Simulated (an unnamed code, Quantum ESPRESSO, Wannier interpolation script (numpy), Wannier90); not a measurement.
# Spin Hall response of BaBi3

Aim: the intrinsic spin Hall conductivity of BaBi3 and its change with filling.

Method: PBE, plane waves, spinors with spin–orbit coupling; Wannier interpolation on the unnamed code's states.

### 1. Set-up

The structure is cubic, space group Pm-3m (No. 221). The conventional cell has a = 5.152 Å, b = 5.152 Å, c = 5.152 Å, α = 90.00°, β = 90.00°, γ = 90.00°. Nearest to Ba lie 12 Bi at 3.64 Å. Nearest to Bi lie 8 Bi at 3.64 Å and 4 Ba at 3.64 Å. Farther neighbours are not listed.

The cell is taken from the Materials Project. The cell comes from a database of computed structures and need not be a phase that has been made.

### 2. SCF on spinors

Without spin–orbit coupling the spin Hall conductivity of a non-magnetic crystal vanishes, so the run uses two-component states. It also sets the energy scale for the windows of the Wannier step. A path through the zone is solved too, as a test for the model.

input.yaml reads:

```yaml
crystal:
  lattice:
    - [5.15243152, 0.0, 0.0]
    - [0.0, 5.15243152, 0.0]
    - [0.0, 0.0, 5.15243152]
  atoms:
    - { symbol: Ba, position: [0.0, 0.0, 0.0] }
    - { symbol: Bi, position: [0.0, 0.5, 0.5] }
    - { symbol: Bi, position: [0.5, 0.0, 0.5] }
    - { symbol: Bi, position: [0.5, 0.5, 0.0] }
kpoints:
  mp_grid: { grid: [4, 4, 4] }
  band_path:
    path:
      - [0.0, 0.0, 0.0]
      - [0.0, 0.5, 0.0]
      - [0.5, 0.5, 0.0]
      - [0.0, 0.0, 0.0]
      - [0.5, 0.5, 0.5]
      - [0.0, 0.5, 0.0]
    npoints: 15
scf:
  occupations: { method: fermi_dirac, width: 0.05 }
  n_extra_bands: 27
  max_iter: 120
hamiltonian:
  xc: pbe
magnetization:
  noncollinear: true
  spin_orbit: true
output:
  write_bands: true
  eigenvalues: true
checkpoint:
  write: ck
```

Run with:

```
$ dft run input.yaml --threads 4 --pin off --max-ram 9216MiB --backend cpu --events-out ev --progress --plain --runs-dir out
```

Numbers of over 12 decimals in the logs are rounded to 6 here.

Log:

```text
scf.n_extra_bands = 27 over 55 filled bands (N_el = 55.0): the run solves 82 bands
Engine: dft, aarch64-unknown-linux-gnu
Pseudopotentials: kind: paw_fr
Pseudopotential: Ba, paw_fr, valence charge 10, recommended cutoff 420 eV (normal), Ba.paw#standard-fr
Pseudopotential: Bi, paw_fr, valence charge 15, recommended cutoff 420 eV (normal), Bi.paw#standard-fr
Functional definition: PBE
  parameter kappa = 0.804
  parameter beta = 0.066725
  exchange = pbe_x(kappa = kappa, mu = beta*pi^2/3)
  correlation = pbe_c(beta = beta)
non-collinear run that drives no moment, with spin-orbit: no starting moment large enough to seed its density (crystal.atoms[].spin), no starting occupations that ask for one, no magnetisation constraint and no magnetic field, so the semilocal B_xc is pinned to zero
Crystal: 4 atoms, lattice volume = 136.784 Å³
Basis set: ecut = 420 eV, 2721 PW (Γ)
Bands: 82, of which v1, the nominal top of the filled ones, is band 55 counted from 1 (54 counted from 0)
Symmetry: 48 space group operations + 48 with time reversal
Magnetic group: BNS 221.93 (UNI 1595), of the structure as read, at distance tolerance 5.2e-5 Å
k-points: 10 of 64
Projection manifold: j_resolved (fully-relativistic pseudo-atomic orbitals)
Non-local potential: Ba, projectors of the file, l = 0: 3, l = 1: 4, l = 2: 4, l = 3: 4
Non-local potential: Bi, projectors of the file, l = 0: 2, l = 1: 4, l = 2: 4, l = 3: 4
PAW form: soft (Blöchl's): semilocal exchange-correlation on the pseudo side does not see the compensation charge
PAW one-centre angular grid: Ba, 194 points (default); XC on 64 Gauss nodes
PAW one-centre angular grid: Bi, 590 points (default); XC on 96 Gauss nodes
Initial density: superposition of atomic densities (chi_scale 0.1, normalization cell, long waves kept (reshape's long-wave potential 0.00 eV rms))
Initial wavefunctions: pseudopotential atomic-orbital guess
Functional: x = pbe(κ = 0.804, μ = 0.219515), c = pbe(β = 0.066725)
SCF iter   1: F=—  HF=-43273.632409 eV  |F-HF|=—  |Δ(HF+E_count)|=         —  Δρ=3.19e-2  dr2=6.14e0  dr2_m=0.00e0 (ungated)  ethr=3.10e-3  |M|=0.00e0 ∫|m|=0.00e0 μB  |m|>n=0.0e0 m-floor=0.0e0 τ_xc=0.0e0  β_m=0.30  ⟨swp⟩=10.5  Hψ=2507  notcnv=0  defer=90
preconditioner: auto → Resta (q_TF=auto, 2.344 Å⁻¹)  ε∞=2.6  [insulator: Δε(μ)=0.164 eV  Ē_g=18.499 eV  σ=0.050 eV  W_gap=0.59  n_scr=26 (ndim 8)  ℏωp=23.1 eV  f_vac=0.000  D(μ)=1.77/eV (n_scr^D=6)  ε∞_Penn≈2.6]
spin=Noncollinear: Resta preconditioning applied to the charge; magnetization (m_x, m_y, m_z) channels mix plain (no charge-response kernel on spin).
SCF iter   2: F=—  HF=-43272.230841 eV  |F-HF|=—  |Δ(HF+E_count)|=    1.40e0  Δρ=1.69e-2  dr2=1.65e0  dr2_m=0.00e0 (ungated)  ethr=3.10e-3  |M|=0.00e0 ∫|m|=0.00e0 μB  |m|>n=0.0e0 m-floor=0.0e0 τ_xc=0.0e0  β_m=0.46  ⟨swp⟩=3.1  Hψ=603  notcnv=0  defer=168
preconditioner: auto → Kerker (q_TF=auto, 2.344 Å⁻¹)  [metal: Δε(μ)=0.067 eV  Ē_g=10.461 eV  σ=0.050 eV  W_gap=0.29  n_scr=26 (ndim 8)  ℏωp=14.5 eV  f_vac=0.000  D(μ)=3.54/eV (n_scr^D=26)]
spin=Noncollinear: Kerker preconditioning applied to the charge; magnetization (m_x, m_y, m_z) channels mix plain (no charge-response kernel on spin).
SCF iter   3: F=—  HF=-43271.710985 eV  |F-HF|=—  |Δ(HF+E_count)|=   5.20e-1  Δρ=3.48e-3  dr2=2.99e-2  dr2_m=0.00e0 (ungated)  ethr=2.99e-3  |M|=0.00e0 ∫|m|=0.00e0 μB  |m|>n=0.0e0 m-floor=0.0e0 τ_xc=0.0e0  β_m=0.67  ⟨swp⟩=3.6  Hψ=604  notcnv=0  defer=170
SCF iter   4: F=—  HF=-43271.708370 eV  |F-HF|=—  |Δ(HF+E_count)|=   2.62e-3  Δρ=1.39e-3  dr2=6.30e-3  dr2_m=0.00e0 (ungated)  ethr=5.44e-5  |M|=0.00e0 ∫|m|=0.00e0 μB  |m|>n=0.0e0 m-floor=0.0e0 τ_xc=0.0e0  β_m=0.80  ⟨swp⟩=3.3  Hψ=681  notcnv=0  defer=166
SCF iter   5: F=—  HF=-43271.707298 eV  |F-HF|=—  |Δ(HF+E_count)|=   1.07e-3  Δρ=4.60e-4  dr2=7.52e-4  dr2_m=0.00e0 (ungated)  ethr=1.15e-5  |M|=0.00e0 ∫|m|=0.00e0 μB  |m|>n=0.0e0 m-floor=0.0e0 τ_xc=0.0e0  β_m=0.90  ⟨swp⟩=2.0  Hψ=400  notcnv=0  defer=166
SCF iter   6: F=—  HF=-43271.707244 eV  |F-HF|=—  |Δ(HF+E_count)|=   5.44e-5  Δρ=1.20e-4  dr2=3.54e-5  dr2_m=0.00e0 (ungated)  ethr=1.37e-6  |M|=0.00e0 ∫|m|=0.00e0 μB  |m|>n=0.0e0 m-floor=0.0e0 τ_xc=0.0e0  β_m=0.95  ⟨swp⟩=2.1  Hψ=419  notcnv=0  defer=166
SCF iter   7: F=—  HF=-43271.707285 eV  |F-HF|=—  |Δ(HF+E_count)|=   4.10e-5  Δρ=2.69e-5  dr2=1.21e-6  dr2_m=0.00e0 (ungated)  ethr=6.43e-8  |M|=0.00e0 ∫|m|=0.00e0 μB  |m|>n=0.0e0 m-floor=0.0e0 τ_xc=0.0e0  β_m=0.97  ⟨swp⟩=2.2  Hψ=506  notcnv=0  defer=166
SCF iter   8: F=—  HF=-43271.707285 eV  |F-HF|=—  |Δ(HF+E_count)|=   5.43e-7  Δρ=8.88e-6  dr2=2.24e-7  dr2_m=0.00e0 (ungated)  ethr=1.82e-10  |M|=0.00e0 ∫|m|=0.00e0 μB  |m|>n=0.0e0 m-floor=0.0e0 τ_xc=0.0e0  β_m=0.99  ⟨swp⟩=14.4  Hψ=2507  notcnv=0
SCF iter   9: F=-43271.707285 eV  HF=-43271.707285 eV  |F-HF|=2.36e-9  |Δ(HF+E_count)|=   2.69e-8  Δρ=1.59e-6  dr2=6.13e-9  dr2_m=0.00e0 (ungated)  ethr=1.82e-10  |M|=0.00e0 ∫|m|=0.00e0 μB  |m|>n=0.0e0 m-floor=0.0e0 τ_xc=0.0e0  ⟨swp⟩=4.8  Hψ=1113  notcnv=0
SCF 1 converged in 9 iterations: F = -43271.707285 eV  dr2 = 6.13e-9
  greatest PAW one-centre occupation: 0.986 electrons in one spin orbital (limit 2), on the Bi atom at site 1 (counted from 0), in its partial waves of l = 2
NSCF: frozen V_eff on 76 k-points
SCF converged after 9 iterations
Magnetization: |M| = 0.0000 μB,  M = (+0.0000, +0.0000, +0.0000) μB
Absolute magnetization: 0.0000 μB (∫|m|)
  site 0: m = (+0.0000, +0.0000, +0.0000) μB, |m| = 0.0000 μB  (R = 1.50 Å)
  site 1: m = (+0.0000, +0.0000, +0.0000) μB, |m| = 0.0000 μB  (R = 1.50 Å)
  site 2: m = (+0.0000, +0.0000, +0.0000) μB, |m| = 0.0000 μB  (R = 1.50 Å)
  site 3: m = (+0.0000, +0.0000, +0.0000) μB, |m| = 0.0000 μB  (R = 1.50 Å)
Free energy (F): -43271.707285 eV
Harris-Foulkes:  -43271.707285 eV  (|F-HF|=2.36e-9)
Internal energy: -43271.691103 eV  (E = F + TS)
E sigma→0 (E₀):  -43271.699194 eV
Entropy (-TS):   -0.016182 eV (-4.045 meV/atom)
Fermi energy:    10.516957 eV
--- Per-component energies (eV) ---
  E_band       = -308.380768
  E_kinetic    = 1082.217538
  E_local      = -4770.660026  (includes V_loc(G=0)·N_el)
  E_nonlocal   = 1737.568658
  E_hartree    = 1555.925929
  E_xc         = -624.132790
  E_vxc        = -570.682683  (∫ρ·V_xc dr)
  E_paw        = -37348.449643  (= ΣΔE_a)
  E_vpaw       = -898.674319  (= ΣTr[D̂ρ^β])
  E_aug_tail   = -0.001145  (compensation charges beyond the density's cutoff)
  E_ewald      = -4904.159626
  E_smearing   = -0.016182  (= −TS)
  E_closure    = 0.000000  (closes the sum)
  Σ components = -43271.707285   (vs F -43271.707285, Δ=0.00e0)
--- Band table (eV; the first three rows and the last of 10) ---
  k-point 0: bands = [... 51 lower, 10.6079, 10.6079, 10.6079, 11.4765, 11.4765, 11.6774, 11.6774, 12.3441, ... 23 higher]
  k-point 1: bands = [... 51 lower, 9.6079, 9.8062, 9.8062, 10.6495, 10.6495, 11.0110, 11.0110, 12.4283, ... 23 higher]
  k-point 2: bands = [... 51 lower, 8.7266, 9.0156, 9.0156, 10.4383, 10.4383, 10.5455, 10.5455, 11.5194, ... 23 higher]
  k-point 9: bands = [... 51 lower, 7.9697, 12.4135, 12.4135, 13.1038, 13.1038, 13.1038, 13.1038, 13.2708, ... 23 higher]
```

The job ended after 48 s (4 threads of Arm Neoverse V1, shared host; peak memory 1.4 GiB; 3.2 min of CPU time).

Reading the cycles: dr2 is the Hartree energy of the density residual (eV), the measure of convergence; HF is the Harris–Foulkes estimate of the energy, which meets the free energy F at convergence.

Read from the output:

```yaml
fermi_energy: 10.52 eV
```

The run, held to time reversal, converged; its Fermi energy lies at 10.52 eV on this program's zero.

### 3. Wannier functions

Hall sums need up to millions of k-points, far too many to solve directly. Wannier functions carry the Hamiltonian from a coarse mesh to any point. States in the frozen window are kept exactly on the mesh, and the wide outer window gives the s and p orbitals states to project on.

Trial orbitals: Ba 6s, Ba 6p, Ba 5d, Bi 6s and Bi 6p (42 spinor functions). The windows are counted from the Fermi energy of the run before: outer to 23.6 eV above it, frozen to 2.0 eV.

input.yaml, the sections that differ from step 2:

```yaml
kpoints:
  mp_grid: { grid: [4, 4, 4] }
checkpoint:
  read: ck
output:
  wannier:
    kmesh: [3, 3, 3]
    projections:
      - { species: Ba, l: s, shell: 6 }
      - { species: Ba, l: p, shell: 6 }
      - { species: Ba, l: d, shell: 5 }
      - { species: Bi, l: s, shell: 6 }
      - { species: Bi, l: p, shell: 6 }
    seedname: w
    disentanglement: { window: [-1.6, 34.13], frozen_window: [-1.6, 12.52] }
# crystal, scf, hamiltonian, magnetization: as in step 2
```

Log:

```text
Ba: the file doesn't list 5d, so it is added from the neutral free atom; the dataset's partial waves leave at most 2.6e-5 of an orbital's norm unspanned inside its sphere
Ba: the file doesn't list 6p, so it is added from the neutral free atom; the dataset's partial waves leave at most 7.6e-5 of an orbital's norm unspanned inside its sphere
[...]
Crystal: 4 atoms, lattice volume = 136.784 Å³
Basis set: ecut = 420 eV, 2721 PW (Γ)
Bands: 82, of which v1, the nominal top of the filled ones, is band 55 counted from 1 (54 counted from 0)
[... 1 set-up line left out ...]
[...]
k-points: 10 of 64
Projection manifold: j_resolved (fully-relativistic pseudo-atomic orbitals)
[...]
Stability of the state it starts from, as read at its close in the noncollinear treatment: not read negative (Ritz values of 1 − χ₀K, real part plus size of imaginary part, from 0.94 to 1.0, by its mixing steps under the symmetry group of the SCF that read it)
[...]
iter 1 solved again at ethr=1.50e-6 eV; its pass at ethr=3.10e-3 eV (dr2=8.24e-4 eV) is discarded
SCF iter   1: F=—  HF=-43271.707217 eV  |F-HF|=—  |Δ(HF+E_count)|=         —  Δρ=1.58e-6  dr2=4.93e-9  dr2_m=0.00e0 (ungated)  ethr=1.50e-6  |M|=0.00e0 ∫|m|=0.00e0 μB  |m|>n=0.0e0 m-floor=0.0e0 τ_xc=0.0e0  β_m=0.30  ⟨swp⟩=7.2  Hψ=3450  notcnv=0  defer=6
eigensolver tolerance schedule: the retry pair's looser diagonalisation over-reported the residual by 167012.69 of it (diagonalisation noise at an unbounded share of the residual, at the tolerance the schedule requests for it); recorded, not acted on — ethr = c·dr2/N_el stays at c = 1.0e-1
[...]
SCF iter   2: F=—  HF=-43271.707285 eV  |F-HF|=—  |Δ(HF+E_count)|=   6.83e-5  Δρ=1.34e-6  dr2=4.40e-9  dr2_m=0.00e0 (ungated)  ethr=8.97e-12  |M|=0.00e0 ∫|m|=0.00e0 μB  |m|>n=0.0e0 m-floor=0.0e0 τ_xc=0.0e0  β_m=0.51  ⟨swp⟩=11.9  Hψ=2467  notcnv=0
SCF iter   3: F=-43271.707285 eV  HF=-43271.707285 eV  |F-HF|=6.77e-10  |Δ(HF+E_count)|=  4.37e-10  Δρ=9.05e-7  dr2=2.12e-9  dr2_m=0.00e0 (ungated)  ethr=8.00e-12  |M|=0.00e0 ∫|m|=0.00e0 μB  |m|>n=0.0e0 m-floor=0.0e0 τ_xc=0.0e0  ⟨swp⟩=1.0  Hψ=883  notcnv=0
SCF 1 converged in 3 iterations: F = -43271.707285 eV  dr2 = 2.12e-9
[...]
NSCF: frozen V_eff on 6 k-points
WARN: eigensolver did not converge in 4 slots of this pass, the one above among them; of largest residual over every band (k=0): 4 band(s) unlocked (lowest unlocked band 78, counted from 0; max residual 6.95e-4 eV among the unlocked bands, 6.95e-4 eV over every band); of lowest unlocked band (k=0): band 78
the Wannier pass solved 6 of the 27 points of its mesh, and has the states at the others by symmetry: states obtained by the crystal's operations at points that were solved too leave a residual of 5.40e-13 eV (read by the count's bands and the next), within 5.56e-6 eV
[...]
SCF converged after 3 iterations
Magnetization: |M| = 0.0000 μB,  M = (+0.0000, +0.0000, +0.0000) μB
Absolute magnetization: 0.0000 μB (∫|m|)
  site 0: m = (+0.0000, +0.0000, +0.0000) μB, |m| = 0.0000 μB  (R = 1.50 Å)
  site 1: m = (+0.0000, +0.0000, +0.0000) μB, |m| = 0.0000 μB  (R = 1.50 Å)
  site 2: m = (+0.0000, +0.0000, +0.0000) μB, |m| = 0.0000 μB  (R = 1.50 Å)
  site 3: m = (+0.0000, +0.0000, +0.0000) μB, |m| = 0.0000 μB  (R = 1.50 Å)
Free energy (F): -43271.707285 eV
[...]
Internal energy: -43271.691104 eV  (E = F + TS)
E sigma→0 (E₀):  -43271.699194 eV
Entropy (-TS):   -0.016182 eV (-4.045 meV/atom)
Fermi energy:    10.516959 eV
[...]
--- Band table (eV; the first three rows and the last of 10) ---
  k-point 0: bands = [... 51 lower, 10.6079, 10.6079, 10.6079, 11.4765, 11.4765, 11.6774, 11.6774, 12.3441, ... 23 higher]
  k-point 1: bands = [... 51 lower, 9.6079, 9.8062, 9.8062, 10.6495, 10.6495, 11.0110, 11.0110, 12.4283, ... 23 higher]
  k-point 2: bands = [... 51 lower, 8.7266, 9.0156, 9.0156, 10.4383, 10.4383, 10.5455, 10.5455, 11.5194, ... 23 higher]
  k-point 9: bands = [... 51 lower, 7.9697, 12.4135, 12.4135, 13.1038, 13.1038, 13.1038, 13.1038, 13.2708, ... 23 higher]
```

Run time: 49 s. Hardware: 4 threads; peak memory 1.5 GiB.

The run warns that some states missed the solver's threshold; the test on the path below shows whether that reached the model.

The run wrote the overlaps, projections and energies for the next step.

### 4. Interpolation on dense meshes

Now the model is summed over the zone. Several meshes show the convergence; the finer ones use the symmetry of the state to skip equivalent points.

A script picks the subspace from the projections, lowers the spread by a short descent, and takes spin and orbital operators from the orthonormalised projections. Pairs of states closer than 0.02 eV are damped in the spin and orbital sums (the key broadening serves the optics alone). Meshes are rounded to multiples of the Wannier mesh, and the results are averaged over the point group, which imposes its zeros and equalities. The tops of the windows are set anew from the energies on the Wannier mesh. The key l_leaves_out drops the listed p shells from the orbital operator. 

berry.in reads:

```
seed = w
model = projections
fermi_energy = 10.51696
temperature = 300
threads = 4
electrons = 17
meshes = 18 18 18  42 42 42  60 60 60
reduce_mesh = true
outer_window = -1.6 32.71
frozen_window = -1.6 12.52
subspace_iterations = 15
spread_steps = 150
start = atomic
l_leaves_out = 2  # p shells of the metals
broadening = 0.2
bands_file = bands.tsv
path = 0 0 0  0 0.5 0  0.5 0.5 0  0 0 0  0.5 0.5 0.5  0 0.5 0
check_window = 1.5
```

Run with:

```
$ python berry.py berry.in
```

Log:

```text
Wannier interpolation of Berry-phase quantities

 bands 174, functions 42, k-points 27 (3 3 3), neighbours 6
 states in the outer window: 120 to 132; frozen: 20 to 24
 subspace: Omega_I = 74.7865 A^2 after 15 iterations; least singular value of the projections 1.19e-01; spread descent 33 steps; share on the trial orbitals 0.9754
 total spread 113.2339 A^2
   n      centre (A)                     spread (A^2)
   1    0.0000    0.0000    0.0000     3.5236
   2    0.0000    0.0000    0.0000     3.5236
   3    0.0000    0.0000    0.0000     4.1554
   4    0.0000    0.0000    0.0000     4.1554
   5    0.0000    0.0000    0.0000     4.1542
   6    0.0000    0.0000    0.0000     4.1542
[...]
sums are averaged over 96 operations of the point group (48 with time reversal)
 Fermi level of the model for 17 electrons at 300 K: 10.5811 eV (+64 meV from the typed one)

 bands on the path within 1.5 eV of the Fermi level: miss against the run's own, r.m.s. 65.0 meV, largest 311 meV (1002 levels)
 model ready after 9 s

 anomalous Hall conductivity at the Fermi level (S/cm)
   mesh            T = 0: yz          zx          xy    |  T: yz          zx          xy       seconds   points summed
   18   18   18          0.0         0.0         0.0  |         0.0         0.0         0.0       6.7      5832
   42   42   42          0.0         0.0         0.0  |         0.0         0.0         0.0       3.8      3240
   60   60   60          0.0         0.0         0.0  |         0.0         0.0         0.0       8.8      7722
 mesh 18 18 18: spin Hall z:xy x:yz y:zx     373.1     373.1     373.1; orbital    1570.1    1570.1    1570.1; Nernst   0.000   0.000   0.000
 mesh 42 42 42: spin Hall z:xy x:yz y:zx     314.9     314.9     314.9; orbital    1569.3    1569.3    1569.3; Nernst   0.000   0.000   0.000
 mesh 60 60 60: spin Hall z:xy x:yz y:zx     333.3     333.3     333.3; orbital    1573.3    1573.3    1573.3; Nernst   0.000   0.000   0.000
 largest part removed by the averaging on the shifted mesh 18 18 18 (noise of model and mesh): ahc 0, shc 43, ohc 42

 at the Fermi level, T = 300 K: states below 16.999, density of states 2.397 /eV a cell
[...]
plasma energies xx yy zz (eV):    4.767    4.767    4.767
[...]
spin Hall conductivity ((hbar/e) S/cm); rows current, columns field
   x         0.0        0.0        0.0
             0.0        0.0      333.3
             0.0     -333.3        0.0
   y         0.0        0.0     -333.3
             0.0        0.0        0.0
           333.3        0.0        0.0
   z         0.0      333.3        0.0
          -333.3        0.0        0.0
             0.0        0.0        0.0
 orbital (atom-centred) Hall conductivity ((hbar/e) S/cm); rows current, columns field
   x         0.0        0.0        0.0
             0.0        0.0     1573.3
             0.0    -1573.3        0.0
   y         0.0        0.0    -1573.3
             0.0        0.0        0.0
          1573.3        0.0        0.0
   z         0.0     1573.3        0.0
         -1573.3        0.0        0.0
             0.0        0.0        0.0
[...]
done after 29 s
```

Run time: 29 s. Hardware: 4 threads; peak memory 0.41 GiB; 92 s of CPU time.

The model misses the run's bands near the Fermi energy by more than 50 meV r.m.s. or 400 meV, so its sums are not taken as properties.

Read from the output:

- least singular value of the projections: 0.1189
- miss along the path near the Fermi energy, r.m.s.: 0.06503 eV
- miss along the path near the Fermi energy, largest: 0.3111 eV

### 5. Summary of results

* Hall conductivities: none obtained

No Hall value is taken from this chain: the model missed its limits, as told above.

[Logs and program files are shortened in this print: banners, set-up blocks, solver, clock and traceback lines can be left out without a mark of their own.]

[Logs are printed without paths, hosts, clocks, repeated set-up lines and the standing remarks that a program may print on its own settings, such as how far it seeks lower states.]

[Hosts, paths, dates, database ids (printed as entryN), source tags and the programs' standing remarks are cut or masked in the printed files.]

[Where a cell is said to come from a database of computed structures, the database is the Materials Project.]

[Lattice constants of own cells that a recipe calls measured were typed without a cited source.]

[This study's Quantum ESPRESSO runs used version 7.5.]
